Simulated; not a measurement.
# V2O5 (Pmmn): refractive index against wavelength

The refractive index of V2O5 (Pmmn) along x below the direct gap (2.44 eV on the mesh) is read from one computed spectrum, n = √(Re ε). x, y and z are the Cartesian axes of the input cell.

Cell: a, b, c = 3.564, 11.512, 4.368 Å (primitive vectors), 14 atoms.

Method: PBEsol+U, independent particles, k-mesh 6×2×6 with interpolation inside its cells, Gaussian parameter 0.1 eV.

Launch of the response step: `dft run input.yaml --threads 8 --pin off --max-ram 16384MiB --backend cpu --events-out ev --progress --plain --runs-dir out`. The run took 93 s, on 8 threads of Arm Neoverse V1, with other jobs on the host.

```
wavelength (nm)  photon energy E (eV)       n
           3000                 0.413  2.3850
           2000                 0.620  2.3948
           1550                 0.800  2.4068
           1310                 0.946  2.4194
           1064                 1.165  2.4434
            850                 1.459       ?
```

In the single-oscillator model n² − 1 = E₀E_d/(E₀² − E²), so 1/(n² − 1) = E₀/E_d − E²/(E₀E_d) is linear in E².

Working, on the rows shown:

| x = E² (eV²) | y = 1/(n² − 1) |
| --- | --- |
| 0.170801 | 0.2133 |
| 0.384302 | 0.21119 |
| 0.639837 | 0.208651 |
| 0.895757 | 0.206037 |
| 1.35784 | 0.201199 |

Means: x̄ = 0.68971, ȳ = 0.20808. Σ(x − x̄)(y − ȳ) = -0.008706, Σ(x − x̄)² = 0.8539. Slope = -0.008706 / 0.8539 = -0.0102; intercept = ȳ − slope · x̄ = 0.21511. Turned back into n, the line misses the rows shown by at most 0.00033.

Question: Predict the last column of the withheld row from the fit.

Answer: At x = 2.1276 the line gives y = 0.19342, that is 2.4840. The run gave 2.4876, so the extrapolation is off by 0.0036, 4 % of the range in the table.

Refitted with all rows, the slope is -0.01051 and the intercept 0.21528. These give E₀ = √(intercept/−slope) = 4.53 eV and E_d = E₀/intercept = 21.0 eV; E₀ is 1.9 times the direct gap. The electronic limit at long wavelengths, without lattice vibrations, is n = √(1 + 1/intercept) = 2.376. Excitons are left out and so are local fields; PBEsol gaps are as a rule too small.

[Logs are printed without paths, hosts, clocks, repeated set-up lines and the standing remarks that a program may print on its own settings, such as how far it seeks lower states.]
